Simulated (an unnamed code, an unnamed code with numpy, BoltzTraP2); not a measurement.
# Band extrema and thermoelectric coefficients of Ba2NF, part 3 of 3

Aim: where do the bands of Ba2NF have their extrema, how heavy are electrons and holes, and what Seebeck coefficient follows?

unnamed code; DFT LDA, scalar-relativistic, plane waves, PAW.

So far, gap on the ground-state mesh (eV): step 2 (a first look on a coarse mesh) 0.920; step 3 (relaxing the structure) 0.775; step 5 (tight relaxation) 0.774.

### Step 8. Transport from the interpolated bands

The bands are interpolated by star functions and summed on a fine mesh. With rigid bands and one relaxation time τ, the Seebeck coefficient is free of τ and the conductivities scale with it.

This step: DFT LDA, scalar-relativistic, plane waves, PAW (unnamed code with numpy post-processing).

This step gave:

```
hole density-of-states mass at 300 K     : 11.6 m_e, all valleys
electron density-of-states mass at 300 K : 1.24 m_e, all valleys; rough where light
gap used                                 : 0.7174 eV
```

Rigid bands, constant relaxation time; rows that the mesh does not resolve are left out; y agrees with x. Transport, by row, the first 40 of 48 rows:

| T (K) | doping (cm^-3, + holes) | mu - E_VBM (eV) | S x (uV/K) | S z (uV/K) | sigma/tau x (1/(Ω m s)) | sigma/tau z (1/(Ω m s)) | kappa_e/tau x (W/(m K s)) | kappa_e/tau z (W/(m K s)) | S² sigma/tau x (W/(m K² s)) | S² sigma/tau z (W/(m K² s)) | R_H, B along z (cm³/C) | Lorenz number (1e-8 V²/K²) | conductivity mass (m_e) | minority/majority carriers | mean S with tau ~ 1/DOS (uV/K) |
| --- | --- | --- | --- | --- | --- | --- | --- | --- | --- | --- | --- | --- | --- | --- | --- |
| 300 | -1.00e21 | 1.001 | -38.6 | -37.4 | 4.97e19 | 4.98e19 | 3.53e14 | 3.54e14 | 7.39e10 | 6.96e10 | -0.00569 | 2.37 | 0.567 | 1.50e-17 | -24.7 |
| 300 | -3.00e20 | 0.8439 | -79.8 | -80 | 1.52e19 | 1.55e19 | 1.02e14 | 1.03e14 | 9.67e10 | 9.91e10 | -0.019 | 2.24 | 0.552 | 2.20e-14 | -53.7 |
| 300 | -1.00e20 | 0.7704 | -141.3 | -142.7 | 5.22e18 | 5.26e18 | 3.21e13 | 3.24e13 | 1.04e11 | 1.07e11 | -0.0571 | 2.05 | 0.539 | 1.10e-12 | -105.2 |
| 300 | -3.00e19 | 0.7216 | -230.3 | -231.8 | 1.59e18 | 1.59e18 | 9.14e12 | 9.21e12 | 8.43e10 | 8.55e10 | -0.19 | 1.92 | 0.532 | 2.50e-11 | -188.4 |
| 300 | -1.00e19 | 0.6879 | -320.5 | -322 | 5.32e17 | 5.32e17 | 2.98e12 | 3.00e12 | 5.46e10 | 5.52e10 | -0.57 | 1.87 | 0.53 | 2.80e-10 | -276.3 |
| 300 | -3.00e18 | 0.655 | -422.6 | -424.1 | 1.60e17 | 1.60e17 | 8.87e11 | 8.94e11 | 2.86e10 | 2.87e10 | -1.9 | 1.85 | 0.529 | 3.30e-9 | -377.6 |
| 300 | -1.00e18 | 0.626 | -516.8 | -518.3 | 5.33e16 | 5.33e16 | 2.95e11 | 2.97e11 | 1.42e10 | 1.43e10 | -5.69 | 1.85 | 0.529 | 3.00e-8 | -471.6 |
| 300 | -1.00e17 | 0.5662 | -715 | -716.5 | 5.33e15 | 5.33e15 | 2.95e10 | 2.97e10 | 2.73e9 | 2.74e9 | -56.9 | 1.85 | 0.529 | 3.10e-6 | -669.7 |
| 300 | 1.00e17 | 0.2379 | 997.6 | 969.8 | 9.60e14 | 3.59e14 | 3.91e9 | 1.28e9 | 9.56e8 | 3.38e8 | 22.4 | 1.33 | 3.71 | 3.10e-6 | 949.5 |
| 300 | 1.00e18 | 0.1784 | 799.2 | 771.5 | 9.60e15 | 3.59e15 | 3.87e10 | 1.24e10 | 6.13e9 | 2.14e9 | 2.24 | 1.31 | 3.71 | 3.10e-8 | 752.8 |
| 300 | 3.00e18 | 0.15 | 704.6 | 676.8 | 2.88e16 | 1.08e16 | 1.16e11 | 3.72e10 | 1.43e10 | 4.94e9 | 0.746 | 1.31 | 3.71 | 3.40e-9 | 658.2 |
| 300 | 1.00e19 | 0.1188 | 600.8 | 573.1 | 9.60e16 | 3.59e16 | 3.87e11 | 1.24e11 | 3.47e10 | 1.18e10 | 0.224 | 1.31 | 3.71 | 3.00e-10 | 554.6 |
| 300 | 3.00e19 | 0.0902 | 506.3 | 478.7 | 2.88e17 | 1.07e17 | 1.16e12 | 3.71e11 | 7.38e10 | 2.46e10 | 0.0746 | 1.31 | 3.71 | 3.40e-11 | 460.4 |
| 300 | 1.00e20 | 0.0586 | 402.9 | 375.5 | 9.56e17 | 3.54e17 | 3.86e12 | 1.23e12 | 1.55e11 | 5.00e10 | 0.0224 | 1.31 | 3.73 | 3.00e-12 | 358 |
| 300 | 3.00e20 | 0.0286 | 309.2 | 282.6 | 2.85e18 | 1.04e18 | 1.15e13 | 3.62e12 | 2.72e11 | 8.27e10 | 0.00748 | 1.32 | 3.77 | 3.10e-13 | 267.3 |
| 300 | 1.00e21 | -0.0079 | 208.3 | 183.7 | 9.21e18 | 3.18e18 | 3.76e13 | 1.13e13 | 4.00e11 | 1.07e11 | 0.00224 | 1.34 | 3.91 | 2.30e-14 | 176.1 |
| 600 | -1.00e21 | 0.9946 | -73.8 | -72.8 | 4.94e19 | 4.94e19 | 6.57e14 | 6.61e14 | 2.69e11 | 2.62e11 | -0.00569 | 2.22 | 0.571 | 1.30e-8 | -48.8 |
| 600 | -3.00e20 | 0.827 | -141.4 | -140.6 | 1.51e19 | 1.53e19 | 1.87e14 | 1.87e14 | 3.02e11 | 3.03e11 | -0.019 | 2.05 | 0.557 | 1.10e-6 | -104.5 |
| 600 | -1.00e20 | 0.7362 | -220.9 | -221.1 | 5.11e18 | 5.17e18 | 5.98e13 | 5.98e13 | 2.49e11 | 2.53e11 | -0.057 | 1.94 | 0.549 | 1.90e-5 | -177.6 |
| 600 | -3.00e19 | 0.6614 | -318.6 | -319.2 | 1.54e18 | 1.56e18 | 1.77e13 | 1.76e13 | 1.57e11 | 1.59e11 | -0.19 | 1.9 | 0.546 | 2.60e-4 | -272.5 |
| 600 | -1.00e19 | 0.601 | -410.8 | -411.8 | 5.17e17 | 5.22e17 | 6.12e12 | 5.91e12 | 8.73e10 | 8.85e10 | -0.568 | 1.94 | 0.544 | 0.0025 | -364.3 |
| 600 | -3.00e18 | 0.5388 | -506 | -511.1 | 1.60e17 | 1.61e17 | 2.75e12 | 2.07e12 | 4.09e10 | 4.20e10 | -1.83 | 2.63 | 0.543 | 0.027 | -464.8 |
| 600 | -1.00e18 | 0.4903 | -552.2 | -581 | 6.44e16 | 6.38e16 | 3.11e12 | 1.42e12 | 1.96e10 | 2.15e10 | -4.45 | 6.61 | - | 0.18 | -543.8 |
| 600 | -1.00e17 | 0.4505 | -487.4 | -604.7 | 3.27e16 | 3.05e16 | 5.08e12 | 1.82e12 | 7.76e9 | 1.11e10 | -8 | 20.9 | - | 0.82 | -605.4 |
| 600 | 1.00e17 | 0.4404 | -435 | -596.9 | 2.83e16 | 2.55e16 | 5.77e12 | 2.06e12 | 5.35e9 | 9.08e9 | -8.76 | 27.6 | - | 0.82 | -619.5 |
| 600 | 1.00e18 | 0.4008 | -23.8 | -432.8 | 2.04e16 | 1.40e16 | 7.77e12 | 3.38e12 | 11500000 | 2.63e9 | -7.6 | 57.5 | - | 0.18 | -656 |
| 600 | 3.00e18 | 0.3526 | 510.4 | 134.1 | 2.79e16 | 1.15e16 | 5.76e12 | 4.04e12 | 7.27e9 | 2.07e8 | -1.28 | 38.6 | 3.88 | 0.028 | -559.9 |
| 600 | 1.00e19 | 0.2916 | 630.4 | 544.2 | 7.77e16 | 2.44e16 | 2.54e12 | 2.01e12 | 3.09e10 | 7.21e9 | 0.0958 | 6.58 | 4.72 | 0.0026 | 87.4 |
| 600 | 3.00e19 | 0.2348 | 560.3 | 526.5 | 2.29e17 | 6.92e16 | 2.29e12 | 1.05e12 | 7.18e10 | 1.92e10 | 0.0531 | 1.78 | 4.82 | 2.90e-4 | 456.8 |
| 600 | 1.00e20 | 0.1721 | 459.4 | 432.1 | 7.59e17 | 2.28e17 | 5.57e12 | 1.50e12 | 1.60e11 | 4.26e10 | 0.0166 | 1.21 | 4.84 | 2.60e-5 | 436.5 |
| 600 | 3.00e20 | 0.114 | 365 | 338.3 | 2.26e18 | 6.74e17 | 1.62e13 | 3.97e12 | 3.01e11 | 7.72e10 | 0.00547 | 1.17 | 4.88 | 2.80e-6 | 350.4 |
| 600 | 1.00e21 | 0.0472 | 261.4 | 234.8 | 7.37e18 | 2.14e18 | 5.45e13 | 1.31e13 | 5.04e11 | 1.18e11 | 0.00154 | 1.2 | 5.01 | 2.30e-7 | 250.3 |
| 900 | -1.00e21 | 0.9819 | -104.7 | -103.8 | 4.88e19 | 4.89e19 | 9.27e14 | 9.27e14 | 5.36e11 | 5.27e11 | -0.00568 | 2.11 | 0.577 | 1.50e-5 | -72 |
| 900 | -3.00e20 | 0.7981 | -185.2 | -184.2 | 1.50e19 | 1.51e19 | 2.66e14 | 2.65e14 | 5.14e11 | 5.13e11 | -0.019 | 1.96 | 0.563 | 5.50e-4 | -143.7 |
| 900 | -1.00e20 | 0.6855 | -269.8 | -269.9 | 5.08e18 | 5.12e18 | 9.24e13 | 8.79e13 | 3.70e11 | 3.73e11 | -0.0565 | 1.98 | 0.557 | 0.007 | -225.1 |
| 900 | -3.00e19 | 0.5879 | -353.9 | -361.8 | 1.66e18 | 1.66e18 | 4.76e13 | 3.27e13 | 2.08e11 | 2.18e11 | -0.172 | 2.85 | - | 0.076 | -317.3 |
| 900 | -1.00e19 | 0.5275 | -378.5 | -414.9 | 8.14e17 | 7.96e17 | 5.49e13 | 2.40e13 | 1.17e11 | 1.37e11 | -0.339 | 6.13 | - | 0.35 | -379 |
| 900 | -3.00e18 | 0.4992 | -360.4 | -431.6 | 5.96e17 | 5.65e17 | 6.67e13 | 2.47e13 | 7.74e10 | 1.05e11 | -0.442 | 10 | - | 0.72 | -407.4 |
| 900 | -1.00e18 | 0.4907 | -348.2 | -434.4 | 5.46e17 | 5.10e17 | 7.12e13 | 2.55e13 | 6.62e10 | 9.62e10 | -0.473 | 11.6 | - | 0.9 | -415.7 |
| 900 | -1.00e17 | 0.4868 | -341.3 | -435.2 | 5.26e17 | 4.87e17 | 7.33e13 | 2.59e13 | 6.13e10 | 9.23e10 | -0.486 | 12.5 | - | 0.99 | -419.4 |

Mean of the diagonal. Seebeck coefficient against p-type doping:

| p-type doping (cm^-3) | 300 K (μV/K) | 600 K (μV/K) | 900 K (μV/K) |
| --- | --- | --- | --- |
| 1.0e17 | 988 | -489 | -372 |
| 1.0e18 | 790 | -160 | -366 |
| 3.0e18 | 695 | 385 | -353 |
| 1.0e19 | 592 | 602 | -277 |
| 3.0e19 | 497 | 549 | 11.8 |
| 1.0e20 | 394 | 450 | 362 |
| 3.0e20 | 300 | 356 | 376 |
| 1.0e21 | 200 | 252 | 288 |

The density of states has structure finer than the step of the table below, so its rows give means over 0.1 eV, whole bins alone (the curve runs from -1.5 to 2.2 eV). Peaks (eV: height): -0.26: 13.1, -0.10: 8.67.

Table of density of states by energy, zero at the valence-band maximum; means over each step:

| energy (eV) | density of states (states/eV/cell) |
| --- | --- |
| -1.4 | 0.118 |
| -1.3 | 0.336 |
| -1.2 | 0.577 |
| -1.1 | 0.747 |
| -1.0 | 1.37 |
| -0.9 | 2.44 |
| -0.8 | 4.10 |
| -0.7 | 4.50 |
| -0.6 | 5.25 |
| -0.5 | 5.90 |
| -0.4 | 8.22 |
| -0.3 | 11.5 |
| -0.2 | 5.86 |
| -0.1 | 7.30 |
| 0.0 | 1.83 |
| 0.1 | 0 |
| 0.2 | 0 |
| 0.3 | 0 |
| 0.4 | 0 |
| 0.5 | 0 |
| 0.6 | 0 |
| 0.7 | 0.0334 |
| 0.8 | 0.228 |
| 0.9 | 0.359 |
| 1.0 | 0.459 |
| 1.1 | 0.544 |
| 1.2 | 0.631 |
| 1.3 | 0.726 |
| 1.4 | 0.808 |
| 1.5 | 0.890 |
| 1.6 | 0.965 |
| 1.7 | 1.05 |
| 1.8 | 1.18 |
| 1.9 | 1.42 |
| 2.0 | 1.47 |
| 2.1 | 1.48 |

The hot, lightly doped rows show conduction by both carriers. Its onset is set by the gap, which a semilocal level does not get right.

Settings: bands on 18×18×18 points, 3244 star functions (5 a point), sums on 120×120×120; no shift of the gap.

The thermal density-of-states mass of electrons, 1.2 mₑ, agrees with 1.2 mₑ from the curvature and the valley count.

### Step 9. BoltzTraP2

A public code on the same bands checks the own sums.

This step: DFT LDA, scalar-relativistic, plane waves, PAW; rigid bands, constant relaxation time (BoltzTraP2 26.3.1).

Started as:

```sh
$ btp2 -vv -n 2 interpolate -m 5 -e -0.1 -E 0.1 boltztrap.boltztrap
$ btp2 -vv -n 2 integrate interpolation.bt2 200:900:200
```

Numbers of over 12 decimals in the logs are rounded to 6 here.

Output:

```text
[... loader messages cut ...]
INFO    │ successfully loaded a VASP calculation
INFO    │ Fermi energy: 0.358598
INFO    │ Number of independent second-order linear response tensors: 2
INFO    │ Nvalence (before BANDANA) = 32.0
INFO    │ BANDANA output
INFO    │ 13 0.292409 0.333441 True
INFO    │ 14 0.318156 0.337834 True
INFO    │ 15 0.322465 0.345416 True
INFO    │ 16 0.371779 0.451819 True
INFO    │ 17 0.422902 0.485473 True
INFO    │ Nvalence (after BANDANA chops off low and high lying bands) = 6.0
INFO    │ there are 580 irreducible k points in the input
INFO    │ 2900 irreducible k points have been requested
INFO    │ 12 unique rotations
INFO    │ 34800 total k points in the sphere
INFO    │ 3052 irreducible k points have been generated
INFO    │ the interpolation took 0.99 s
INFO    │ about to save the results to <dir>
INFO    │ saving the results took 0.0851 s
INFO    │ successfully loaded a BT2 calculation
INFO    │ Fermi energy: 0.358598
INFO    │ sucessfully loaded interpolation.bt2
INFO    │ rebuilding the bands took 0.626 s
INFO    │ computing the DOS took 0.322 s
INFO    │ smoothing the DOS took 0.000689 s
INFO    │ Temperatures: [200. 400. 600. 800.]
INFO    │ Fermi level from DFT: 0.358598
INFO    │ Refined Fermi level: 0.358533
INFO    │ Intrinsic chemical potential for each T: [0.3585327 0.3585327 0.3585327 0.3585327]
INFO    │ Chemical potentials: [0.31566651 0.31598286 0.31629922 0.31661557 0.31693193 0.31724828
INFO    │  ...
INFO    │ computing the FD moments took 0.146 s
INFO    │ trace output file: interpolation.trace
INFO    │ conductivity/seebeck output file: interpolation.condtens
INFO    │ Hall coefficient output file: interpolation.halltens
INFO    │ JSON output file: interpolation.btj
```

Wall time 5.3 s (2 threads of Arm Neoverse V2, shared host); peak memory 0.76 GiB; 6 s of CPU time.

Resolved: 1.6 or more steps of the interpolation mesh to the thermal or Fermi wavevector, and some 400 points in the thermal shell; interpolated between the rows of .condtens and .halltens to the stated doping; y agrees with x. Transport, by row, the first 40 of 48 rows:

| T (K) | doping (cm^-3, + holes) | mu - E_VBM (eV) | S x (uV/K) | S z (uV/K) | sigma/tau x (1/(Ω m s)) | sigma/tau z (1/(Ω m s)) | kappa_e/tau x (W/(m K s)) | kappa_e/tau z (W/(m K s)) | R_H xyz, B along z (cm³/C) | resolved by the mesh |
| --- | --- | --- | --- | --- | --- | --- | --- | --- | --- | --- |
| 200 | -1.00e21 | 1.003 | -30.4 | -23.9 | 4.93e19 | 5.00e19 | 2.41e14 | 2.40e14 | -0.00574 | yes |
| 200 | -3.00e20 | 0.8469 | -55.9 | -54.3 | 1.53e19 | 1.54e19 | 7.06e13 | 7.26e13 | -0.0188 | yes |
| 200 | -1.00e20 | 0.7772 | -103.3 | -102.5 | 5.28e18 | 5.39e18 | 2.27e13 | 2.29e13 | -0.0571 | no |
| 200 | -3.00e19 | 0.7356 | -184 | -184.1 | 1.62e18 | 1.64e18 | 6.24e12 | 6.38e12 | -0.189 | no |
| 200 | -1.00e19 | 0.71 | -271.8 | -271.6 | 5.35e17 | 5.44e17 | 2.01e12 | 2.04e12 | -0.573 | no |
| 200 | -1.00e18 | 0.6672 | -466.5 | -466.8 | 5.32e16 | 5.40e16 | 1.98e11 | 2.00e11 | -5.77 | no |
| 200 | 1.00e18 | 0.1073 | 755.1 | 724.1 | 1.05e16 | 4.49e15 | 3.50e10 | 1.34e10 | 2.22 | yes |
| 200 | 1.00e19 | 0.0675 | 556.9 | 525.9 | 1.05e17 | 4.48e16 | 3.51e11 | 1.34e11 | 0.222 | yes |
| 200 | 3.00e19 | 0.0484 | 462.6 | 431.8 | 3.14e17 | 1.34e17 | 1.05e12 | 4.00e11 | 0.0742 | yes |
| 200 | 1.00e20 | 0.0269 | 360.1 | 330 | 1.04e18 | 4.39e17 | 3.49e12 | 1.32e12 | 0.0224 | yes |
| 200 | 3.00e20 | 0.0059 | 268.8 | 240.3 | 3.10e18 | 1.26e18 | 1.04e13 | 3.86e12 | 0.00757 | yes |
| 200 | 1.00e21 | -0.0215 | 174.2 | 150.5 | 1.00e19 | 3.72e18 | 3.34e13 | 1.17e13 | 0.00236 | yes |
| 400 | -1.00e21 | 0.9997 | -50.9 | -49.5 | 4.96e19 | 4.97e19 | 4.60e14 | 4.62e14 | -0.00569 | yes |
| 400 | -3.00e20 | 0.8398 | -102.7 | -102.6 | 1.52e19 | 1.54e19 | 1.32e14 | 1.33e14 | -0.0189 | yes |
| 400 | -1.00e20 | 0.7616 | -173 | -172.8 | 5.19e18 | 5.27e18 | 4.15e13 | 4.20e13 | -0.0569 | yes |
| 400 | -3.00e19 | 0.7047 | -266.8 | -266.6 | 1.58e18 | 1.60e18 | 1.20e13 | 1.21e13 | -0.19 | yes |
| 400 | -1.00e19 | 0.6623 | -358.5 | -358.4 | 5.26e17 | 5.34e17 | 3.93e12 | 3.98e12 | -0.57 | yes |
| 400 | -1.00e18 | 0.5809 | -555.6 | -555.5 | 5.27e16 | 5.34e16 | 3.90e11 | 3.95e11 | -5.7 | yes |
| 400 | 1.00e18 | 0.2537 | 822.4 | 794 | 8.82e15 | 3.02e15 | 4.91e10 | 1.88e10 | 2.09 | yes |
| 400 | 1.00e19 | 0.1742 | 625.1 | 598.4 | 8.82e16 | 3.01e16 | 4.23e11 | 1.19e11 | 0.21 | yes |
| 400 | 3.00e19 | 0.1362 | 530.5 | 503.8 | 2.64e17 | 9.01e16 | 1.27e12 | 3.54e11 | 0.0701 | yes |
| 400 | 1.00e20 | 0.0943 | 426.8 | 400.3 | 8.78e17 | 2.98e17 | 4.23e12 | 1.18e12 | 0.021 | yes |
| 400 | 3.00e20 | 0.055 | 332.5 | 306.3 | 2.62e18 | 8.77e17 | 1.27e13 | 3.49e12 | 0.00696 | yes |
| 400 | 1.00e21 | 0.0086 | 229.7 | 204.2 | 8.48e18 | 2.74e18 | 4.21e13 | 1.12e13 | 0.00203 | yes |
| 600 | -1.00e21 | 0.9945 | -73.7 | -72.8 | 4.94e19 | 4.94e19 | 6.57e14 | 6.61e14 | -0.00569 | yes |
| 600 | -3.00e20 | 0.8271 | -141.3 | -140.6 | 1.51e19 | 1.53e19 | 1.87e14 | 1.87e14 | -0.019 | yes |
| 600 | -1.00e20 | 0.7364 | -221.1 | -220.6 | 5.12e18 | 5.19e18 | 5.98e13 | 6.01e13 | -0.0569 | yes |
| 600 | -3.00e19 | 0.6616 | -318.9 | -318.5 | 1.55e18 | 1.57e18 | 1.76e13 | 1.77e13 | -0.19 | yes |
| 600 | -1.00e19 | 0.6013 | -411.1 | -411.1 | 5.18e17 | 5.26e17 | 6.11e12 | 5.94e12 | -0.567 | yes |
| 600 | -1.00e18 | 0.4905 | -552.8 | -580.5 | 6.45e16 | 6.42e16 | 3.10e12 | 1.42e12 | -4.45 | yes |
| 600 | 1.00e18 | 0.4007 | -21.9 | -430.5 | 2.04e16 | 1.41e16 | 7.74e12 | 3.38e12 | -7.54 | yes |
| 600 | 1.00e19 | 0.2917 | 630.2 | 543.7 | 7.77e16 | 2.44e16 | 2.54e12 | 2.01e12 | 0.0958 | yes |
| 600 | 3.00e19 | 0.2349 | 560.1 | 526.3 | 2.29e17 | 6.92e16 | 2.29e12 | 1.05e12 | 0.0532 | yes |
| 600 | 1.00e20 | 0.1722 | 459.3 | 432 | 7.59e17 | 2.28e17 | 5.58e12 | 1.50e12 | 0.0166 | yes |
| 600 | 3.00e20 | 0.1141 | 364.9 | 338.3 | 2.26e18 | 6.74e17 | 1.62e13 | 3.98e12 | 0.00548 | yes |
| 600 | 1.00e21 | 0.0472 | 261.3 | 234.8 | 7.37e18 | 2.14e18 | 5.46e13 | 1.31e13 | 0.00155 | yes |
| 800 | -1.00e21 | 0.9868 | -94.8 | -94 | 4.90e19 | 4.91e19 | 8.39e14 | 8.42e14 | -0.00569 | yes |
| 800 | -3.00e20 | 0.809 | -172 | -171.1 | 1.50e19 | 1.52e19 | 2.39e14 | 2.39e14 | -0.019 | yes |
| 800 | -1.00e20 | 0.7038 | -256.3 | -255.7 | 5.08e18 | 5.14e18 | 7.88e13 | 7.80e13 | -0.0568 | yes |
| 800 | -3.00e19 | 0.6113 | -351.7 | -353.3 | 1.56e18 | 1.58e18 | 2.86e13 | 2.48e13 | -0.185 | yes |

Where its mesh resolves the carriers it lies within 3 µV/K of the own sums, in the mean over directions.

### Step 10. Transport again, with the gap or the interpolation changed

Another number of star functions tests whether the interpolation has settled.

This step: DFT LDA, scalar-relativistic, plane waves, PAW (unnamed code with numpy post-processing).

Mean of the diagonal. The Seebeck coefficient by n-type doping:

| n-type doping (cm^-3) | 300 K (μV/K) | 600 K (μV/K) | 900 K (μV/K) |
| --- | --- | --- | --- |
| 1.0e17 | -715 | -526 | -373 |
| 1.0e18 | -517 | -562 | -377 |
| 3.0e18 | -423 | -508 | -384 |
| 1.0e19 | -321 | -411 | -390 |
| 3.0e19 | -231 | -319 | -356 |
| 1.0e20 | -142 | -221 | -270 |
| 3.0e20 | -79.8 | -141 | -185 |
| 1.0e21 | -38.2 | -73.5 | -104 |

Mean of the diagonal. The Seebeck coefficient by p-type doping:

| p-type doping (cm^-3) | 300 K (μV/K) | 600 K (μV/K) | 900 K (μV/K) |
| --- | --- | --- | --- |
| 1.0e17 | 988 | -489 | -372 |
| 1.0e18 | 790 | -160 | -366 |
| 3.0e18 | 695 | 385 | -352 |
| 1.0e19 | 592 | 602 | -277 |
| 3.0e19 | 497 | 549 | 11.8 |
| 1.0e20 | 394 | 450 | 362 |
| 3.0e20 | 300 | 356 | 376 |
| 1.0e21 | 200 | 253 | 288 |

The hot, lightly doped rows show conduction by both carriers. Its onset is set by the gap, which a semilocal level does not get right.

Settings: bands on 18×18×18 points, 1314 star functions (2 a point), sums on 90×90×90; no shift of the gap.

For p-type 1e18 cm⁻³ at 900 K the Seebeck coefficient goes from -366 to -366 µV/K.

### Step 11. Outcome

| Property | Result |
| --- | --- |
| gap | 0.717 eV, direct |
| valence-band maximum | F |
| conduction-band minimum | F |
| electron masses (mₑ) | 0.407, 0.409, 1.22 |
| electron valleys | 3 |
| hole masses (mₑ) | 1.18, 3.89, 18.8 |
| hole valleys | 3 |
| Seebeck coefficient at 300 K, n-type 1e19 cm⁻³ (x, y, z) | -320, -320, -322 µV/K |
| Seebeck coefficient at 300 K, p-type 1e19 cm⁻³ (x, y, z) | 601, 601, 573 µV/K |

What this shows: Ba2NF has a direct gap of 0.72 eV at this level, from F to F, with conductivity masses of 0.52 mₑ (from the curvature) for electrons and 2.6 mₑ for holes. The conduction valley is anisotropic: its heaviest mass is 3.0 times its lightest. At 1e20 cm⁻³ and 300 K the power factor over τ is about equal for electrons and holes. At low doping and high temperature, carriers excited across this gap cut the Seebeck coefficient and raise the Lorenz number. BoltzTraP2 and the finer own interpolation differ by 0 µV/K in the median over 12 shared points, 2 at most. Between 1e17 and 1e18 cm⁻³ the Seebeck coefficient of holes falls by 198 µV/K, the (k/e) ln 10 = 198 µV/K a decade of a non-degenerate gas. At 300 K and 1e18 cm⁻³ the holes give a Lorenz number of 1.31e-8 V²/K², against 1.86e-8 for one parabolic band: bands that are flat along one direction or narrow against kT pull it down (1.49e-8 in two dimensions). Semilocal functionals usually give gaps that are too small, and light masses that are too light along with them. Spin–orbit coupling is left out, which can shift and split bands of the heavier elements. A zone-centre mode is imaginary: this structure is unstable and would distort. Heavy hole masses rest on level differences of a few meV, which the changing plane-wave count disturbs at this cutoff; they can be off by a quarter.

[Launcher and loader lines and one remark on files are left out of these logs.]

[Logs are printed without paths, hosts, clocks, repeated set-up lines and the standing remarks that a program may print on its own settings, such as how far it seeks lower states.]

[Hosts, paths, dates, database ids (printed as entryN), source tags and the programs' standing remarks are cut or masked in the printed files.]
